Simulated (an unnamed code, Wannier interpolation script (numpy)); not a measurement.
**SrCd: Hall response under strain**

How sensitive is the Hall response of SrCd to the lattice?

Program: the unnamed code. Level of theory: PBE, plane waves, spinors with spin–orbit coupling; Wannier interpolation. Results are calculated unless marked as measured.

This is a report of a sequence of runs, with most program output left out.

**1. Set-up**

Symmetry: Pm-3m, No. 221, cubic system. The conventional cell has a = 4.003 Å, b = 4.003 Å, c = 4.003 Å, α = 90.00°, β = 90.00°, γ = 90.00°. Nearest to Sr lie 8 Cd at 3.47 Å. Cd has 8 Sr at 3.47 Å nearest. Farther neighbours are not listed.

The cell is taken from the Crystallography Open Database. 

**2. The state with spin–orbit coupling, the unnamed code**

A spin Hall current needs spin–orbit coupling here, so the states are spinors from the start. The run fixes the density and the energy scale for the windows of the Wannier step. A path through the zone is solved too, as a test for the model.

input.yaml reads:

```yaml
crystal:
  lattice:
    - [4.003, 0.0, 0.0]
    - [0.0, 4.003, 0.0]
    - [0.0, 0.0, 4.003]
  atoms:
    - { symbol: Sr, position: [0.5, 0.5, 0.5] }
    - { symbol: Cd, position: [0.0, 0.0, 0.0] }
kpoints:
  mp_grid: { grid: [5, 5, 5] }
  band_path:
    path:
      - [0.0, 0.0, 0.0]
      - [0.0, 0.5, 0.0]
      - [0.5, 0.5, 0.0]
      - [0.0, 0.0, 0.0]
      - [0.5, 0.5, 0.5]
      - [0.0, 0.5, 0.0]
    npoints: 15
scf:
  occupations: { method: fermi_dirac, width: 0.05 }
  n_extra_bands: 24
  max_iter: 120
hamiltonian:
  xc: pbe
magnetization:
  noncollinear: true
  spin_orbit: true
output:
  write_bands: true
  eigenvalues: true
checkpoint:
  write: ck
```

On the command line:

```sh
$ dft run input.yaml --threads 2 --pin off --max-ram 5120MiB --backend cpu --events-out ev --progress --plain --runs-dir out
```

Elapsed: 20 s, on 2 threads of Arm Neoverse V2, shared host; peak memory 0.52 GiB; 41 s of CPU time.

This step gave:

```
Fermi energy : 9.153 eV
```

The run, held to time reversal, converged; its Fermi energy lies at 9.15 eV on this program's zero.

**3. Overlaps and projections**

The dense sums are done on a tight-binding model made from this coarse mesh. The frozen window covers the Fermi energy, where the model has to be best; the outer window reaches high to give the trial orbitals states to project on.

Trial orbitals: Sr 5s, Sr 5p, Sr 4d, Cd 5s, Cd 5p and Cd 4d (36 spinor functions). The windows are counted from the Fermi energy of the run before: outer to 24.6 eV above it, frozen to 3.0 eV.

input.yaml, the sections that differ from step 2:

```yaml
kpoints:
  mp_grid: { grid: [5, 5, 5] }
checkpoint:
  read: ck
output:
  wannier:
    kmesh: [4, 4, 4]
    projections:
      - { species: Sr, l: s, shell: 5 }
      - { species: Sr, l: p, shell: 5 }
      - { species: Sr, l: d, shell: 4 }
      - { species: Cd, l: s, shell: 5 }
      - { species: Cd, l: p, shell: 5 }
      - { species: Cd, l: d, shell: 4 }
    seedname: w
    disentanglement: { window: [0.1, 33.8], frozen_window: [0.1, 12.15] }
# crystal, scf, hamiltonian, magnetization: as in step 2
```

Elapsed: 42 s, on 2 threads; peak memory 0.81 GiB; 81 s of CPU time.

The run warns that some states missed the solver's threshold; the test on the path below shows whether that reached the model.

The run wrote the overlaps, projections and energies for the next step.

**4. Sums over the zone**

The spin Berry curvature peaks sharply where spin–orbit coupling splits states near the Fermi energy, so the sum is repeated on finer meshes, and a temperature smooths the occupation step.

A script picks the subspace from the projections, lowers the spread by a short descent, and takes spin and orbital operators from the orthonormalised projections. Pairs of states closer than 0.02 eV are damped in the spin and orbital sums (the key broadening serves the optics alone). Meshes are rounded to multiples of the Wannier mesh, and the results are averaged over the point group, which imposes its zeros and equalities. The tops of the windows are set anew from the energies on the Wannier mesh. The key l_leaves_out drops the listed p shells from the orbital operator. 

berry.in reads:

```
seed = w
model = projections
fermi_energy = 9.15260
temperature = 100
threads = 2
electrons = 14
meshes = 20 20 20  40 40 40  64 64 64
reduce_mesh = true
outer_window = 0.1 33.67
frozen_window = 0.1 12.15
subspace_iterations = 15
spread_steps = 150
start = atomic
l_leaves_out = 2 5  # p shells of the metals
broadening = 0.05
bands_file = bands.tsv
path = 0 0 0  0 0.5 0  0.5 0.5 0  0 0 0  0.5 0.5 0.5  0 0.5 0
check_window = 1.5
```

On the command line:

```sh
$ python berry.py berry.in
```

It took 37 s on 2 threads; peak memory 0.32 GiB; 67 s of CPU time.

Counting electrons on the dense mesh moves the Fermi energy by +69 meV from the typed one; the mesh and smearing of the self-consistent run and the miss of the model all enter. All sums of the script use the moved value.

The model follows the run's bands within 1.5 eV of the Fermi energy to 24 meV r.m.s. and 60 meV at worst, inside the 50 and 400 meV that were set as limits.

On the meshes from coarse to fine the spin Hall component z:xy at 100 K reads 58, 77 and 66 (hbar/e) S/cm. The last step changes it by about 15 %, so the sum is not converged.

T = 100 K, mesh [64, 64, 64]. Table of spin Hall conductivity, z:xy = x:yz = y:zx by shift of the Fermi energy, zero at the neutral filling:

shift of the Fermi energy (eV), spin Hall conductivity, z:xy = x:yz = y:zx ((hbar/e) S/cm) and a bar from the least value:
```
    -1.50         10 ##########
    -1.35         12 ##########
    -1.20         14 ##########
    -1.05         19 ###########
    -0.95         26 ############
    -0.80         53 ###############
    -0.65          1 #########
    -0.50        -13 #######
    -0.35         -1 #########
    -0.20          6 #########
    -0.05          2 #########
     0.00         66 #################
     0.05        141 ##########################
     0.20        153 ###########################
     0.35        160 ############################
     0.50        159 ############################
     0.65        176 ##############################
     0.80        176 ##############################
     0.95        109 ######################
     1.05         22 ###########
     1.20        -72 
     1.35        -63 #
     1.50        -16 #######
```

**5. The state with spin–orbit coupling, the unnamed code**

The cell is changed (volume strain -0.030, counted from the unstrained cell), and the chain is run anew.

The cell differs from the one that the last finished run ended in (a 4.003 → 3.963 Å, b 4.003 → 3.963 Å, c 4.003 → 3.963 Å).

input.yaml, the sections that differ from step 3:

```yaml
crystal:
  lattice:
    - [3.96256289, 0.0, 0.0]
    - [0.0, 3.96256289, 0.0]
    - [0.0, 0.0, 3.96256289]
  atoms:
    - { symbol: Sr, position: [0.5, 0.5, 0.5] }
    - { symbol: Cd, position: [0.0, 0.0, 0.0] }
kpoints:
  mp_grid: { grid: [5, 5, 5] }
  band_path:
    path:
      - [0.0, 0.0, 0.0]
      - [0.0, 0.5, 0.0]
      - [0.5, 0.5, 0.0]
      - [0.0, 0.0, 0.0]
      - [0.5, 0.5, 0.5]
      - [0.0, 0.5, 0.0]
    npoints: 15
output:
  write_bands: true
  eigenvalues: true
checkpoint:
  write: ck
# scf, hamiltonian, magnetization: as in step 3
```

On the command line:

```sh
$ dft run input.yaml --threads 2 --pin off --max-ram 5120MiB --backend cpu --events-out ev --progress --plain --runs-dir out
```

Elapsed: 20 s, on 2 threads; peak memory 0.51 GiB; 40 s of CPU time.

This step gave:

- Fermi energy: 9.503 eV

The run, held to time reversal, converged; its Fermi energy lies at 9.50 eV on this program's zero.

**6. Overlaps and projections**

The Wannier step is made anew for this run.

Trial orbitals: Sr 5s, Sr 5p, Sr 4d, Cd 5s, Cd 5p and Cd 4d (36 spinor functions). The windows are counted from the Fermi energy of the run before: outer to 25.1 eV above it, frozen to 3.0 eV.

input.yaml, the sections that differ from step 5:

```yaml
kpoints:
  mp_grid: { grid: [5, 5, 5] }
checkpoint:
  read: ck
output:
  wannier:
    kmesh: [4, 4, 4]
    projections:
      - { species: Sr, l: s, shell: 5 }
      - { species: Sr, l: p, shell: 5 }
      - { species: Sr, l: d, shell: 4 }
      - { species: Cd, l: s, shell: 5 }
      - { species: Cd, l: p, shell: 5 }
      - { species: Cd, l: d, shell: 4 }
    seedname: w
    disentanglement: { window: [0.42, 34.65], frozen_window: [0.42, 12.5] }
# crystal, scf, hamiltonian, magnetization: as in step 5
```

Run time: 41 s. Hardware: 2 threads; peak memory 0.8 GiB; 79 s of CPU time.

The run warns that some states missed the solver's threshold; the test on the path below shows whether that reached the model.

The run wrote the overlaps, projections and energies for the next step.

**7. Sums over the zone**

The script again builds its own model from the overlaps and sums it.

berry.in reads:

```
seed = w
model = projections
fermi_energy = 9.50333
temperature = 100
threads = 2
electrons = 14
meshes = 20 20 20  44 44 44  64 64 64
reduce_mesh = true
outer_window = 0.42 34.42
frozen_window = 0.42 12.50
subspace_iterations = 15
spread_steps = 150
start = atomic
broadening = 0.1
bands_file = bands.tsv
path = 0 0 0  0 0.5 0  0.5 0.5 0  0 0 0  0.5 0.5 0.5  0 0.5 0
check_window = 1.5
```

On the command line:

```sh
$ python berry.py berry.in
```

It took 46 s on 2 threads; peak memory 0.34 GiB; 85 s of CPU time.

Counting electrons on the dense mesh moves the Fermi energy by +77 meV from the typed one; the mesh and smearing of the self-consistent run and the miss of the model all enter. All sums of the script use the moved value.

The model follows the run's bands within 1.5 eV of the Fermi energy to 23 meV r.m.s. and 57 meV at worst, inside the 50 and 400 meV that were set as limits.

On the meshes from coarse to fine the spin Hall component z:xy at 100 K reads 37, 39 and 40 (hbar/e) S/cm. The last step changes it by about 3 %, in the same direction as the step before and not much less, so it is still drifting.

**8. SCF on spinors, the unnamed code**

The cell is changed (volume strain +0.030, counted from the unstrained cell), and the chain is run anew.

The cell differs from the one that the last finished run ended in (a 3.963 → 4.043 Å, b 3.963 → 4.043 Å, c 3.963 → 4.043 Å).

input.yaml, the sections that differ from step 6:

```yaml
crystal:
  lattice:
    - [4.04263624, 0.0, 0.0]
    - [0.0, 4.04263624, 0.0]
    - [0.0, 0.0, 4.04263624]
  atoms:
    - { symbol: Sr, position: [0.5, 0.5, 0.5] }
    - { symbol: Cd, position: [0.0, 0.0, 0.0] }
kpoints:
  mp_grid: { grid: [5, 5, 5] }
  band_path:
    path:
      - [0.0, 0.0, 0.0]
      - [0.0, 0.5, 0.0]
      - [0.5, 0.5, 0.0]
      - [0.0, 0.0, 0.0]
      - [0.5, 0.5, 0.5]
      - [0.0, 0.5, 0.0]
    npoints: 15
output:
  write_bands: true
  eigenvalues: true
checkpoint:
  write: ck
# scf, hamiltonian, magnetization: as in step 6
```

On the command line:

```sh
$ dft run input.yaml --threads 2 --pin off --max-ram 5120MiB --backend cpu --events-out ev --progress --plain --runs-dir out
```

Elapsed: 22 s, on 2 threads; peak memory 0.54 GiB.

Numbers from this step:

* Fermi energy: 8.822 eV

The run, held to time reversal, converged; its Fermi energy lies at 8.82 eV on this program's zero.

**9. Overlaps and projections**

Trial orbitals: Sr 5s, Sr 5p, Sr 4d, Cd 5s, Cd 5p and Cd 4d (36 spinor functions). The windows are counted from the Fermi energy of the run before: outer to 24.2 eV above it, frozen to 3.0 eV.

input.yaml, the sections that differ from step 8:

```yaml
kpoints:
  mp_grid: { grid: [5, 5, 5] }
checkpoint:
  read: ck
output:
  wannier:
    kmesh: [4, 4, 4]
    projections:
      - { species: Sr, l: s, shell: 5 }
      - { species: Sr, l: p, shell: 5 }
      - { species: Sr, l: d, shell: 4 }
      - { species: Cd, l: s, shell: 5 }
      - { species: Cd, l: p, shell: 5 }
      - { species: Cd, l: d, shell: 4 }
    seedname: w
    disentanglement: { window: [-0.2, 32.99], frozen_window: [-0.2, 11.82] }
# crystal, scf, hamiltonian, magnetization: as in step 8
```

Wall time 43 s (2 threads); peak memory 0.82 GiB.

The run warns that some states missed the solver's threshold; the test on the path below shows whether that reached the model.

The run wrote the overlaps, projections and energies for the next step.

**10. Interpolation on dense meshes**

berry.in reads:

```
seed = w
model = projections
fermi_energy = 8.82195
temperature = 100
threads = 2
electrons = 14
meshes = 20 20 20  40 40 40  64 64 64
reduce_mesh = true
outer_window = -0.2 32.95
frozen_window = -0.2 11.82
subspace_iterations = 15
spread_steps = 150
start = atomic
broadening = 0.2
bands_file = bands.tsv
path = 0 0 0  0 0.5 0  0.5 0.5 0  0 0 0  0.5 0.5 0.5  0 0.5 0
check_window = 1.5
```

On the command line:

```sh
$ python berry.py berry.in
```

Elapsed: 50 s, on 2 threads; peak memory 0.34 GiB.

Counting electrons on the dense mesh moves the Fermi energy by +65 meV from the typed one; the mesh and smearing of the self-consistent run and the miss of the model all enter. All sums of the script use the moved value.

The model follows the run's bands within 1.5 eV of the Fermi energy to 21 meV r.m.s. and 55 meV at worst, inside the 50 and 400 meV that were set as limits.

On the meshes from coarse to fine the spin Hall component z:xy at 100 K reads 89, 114 and 107 (hbar/e) S/cm. The last step changes it by about 6 %.

**11. The runs together**

```csv
run,spin Hall conductivity ((hbar/e) S/cm),"miss along the path near the Fermi energy, r.m.s. (eV)",core-minutes
unstrained,66,0.0238,3.3
volume strain -0.030,40,0.0233,3.6
volume strain +0.030,107,0.0213,3.8
```

The runs together, line z:xy. Table of spin Hall conductivity, z:xy by shift of the Fermi energy, zero at the neutral filling; values in (hbar/e) S/cm:

```csv
shift of the Fermi energy (eV),unstrained,volume strain -0.030,volume strain +0.030
-1.50,10.3,12.6,8.4
-1.40,11.3,14,9
-1.30,12.5,16,9.8
-1.20,14.2,19.2,10.7
-1.10,16.7,24.7,11.7
-1.00,20.7,35.7,13.3
-0.90,31,42.5,16.6
-0.80,53,68.3,32.5
-0.65,0.8,-20.6,49.1
-0.55,-15.1,-20.4,-6.4
-0.45,-9.4,-8.8,-8.1
-0.35,-0.9,3.3,-8.6
-0.25,1.1,11.9,-8.2
-0.15,-1.6,13.2,-14.7
-0.05,1.8,8.4,4.5
0.00,66.5,39.8,107
0.05,141,134,144
0.15,153,156,152
0.25,155,159,154
0.35,160,163,158
0.45,163,167,164
0.55,168,173,168
0.65,176,182,172
0.80,176,189,164
0.90,150,158,142
1.00,64.9,69.5,51.4
1.10,-20.7,-17.8,-25.5
1.20,-71.9,-71.8,-64
1.30,-89,-95,-59
1.40,-28.1,-33.2,-13.7
1.50,-16,-21.7,-4.4
```

The three components z:xy, x:yz and y:zx, in (ħ/e) S/cm:

```csv
run,z:xy,x:yz,y:zx
unstrained,66,66,66
volume strain -0.030,40,40,40
volume strain +0.030,107,107,107
```

**12. What came out**

```yaml
spin_hall_conductivity_z_xy_unstrained: 66 (hbar/e) S/cm, in doubt
spin_hall_conductivity_z_xy_volume_strain_minus_0p030: 40 (hbar/e) S/cm, in doubt
spin_hall_conductivity_z_xy_volume_strain_plus_0p030: 107 (hbar/e) S/cm
```

**Reading.** The three components, equal by symmetry, span 40 to 107 (ħ/e) S/cm over the 3 runs whose values stand. Atoms moved with the cell and were not relaxed. In doubt for unstrained: the spin Hall value (not converged in the mesh). In doubt for volume strain -0.030: the spin Hall value (on the coarsest mesh the averaging over the point group removed a part that isn't small against it). The key l_leaves_out is set in some of the runs alone, so the orbital Hall values in their logs rest on different operators. Only the intrinsic part is computed; wherever there are carriers, scattering adds side-jump and skew parts of either sign.

[Logs and program files are shortened in this print: banners, set-up blocks, solver, clock and traceback lines can be left out without a mark of their own.]

[Logs are printed without paths, hosts, clocks, repeated set-up lines and the standing remarks that a program may print on its own settings, such as how far it seeks lower states.]

[Hosts, paths, dates, database ids (printed as entryN), source tags and the programs' standing remarks are cut or masked in the printed files.]

[Where a cell is said to come from a database of computed structures, the database is the Materials Project.]

[Lattice constants of own cells that a recipe calls measured were typed without a cited source.]
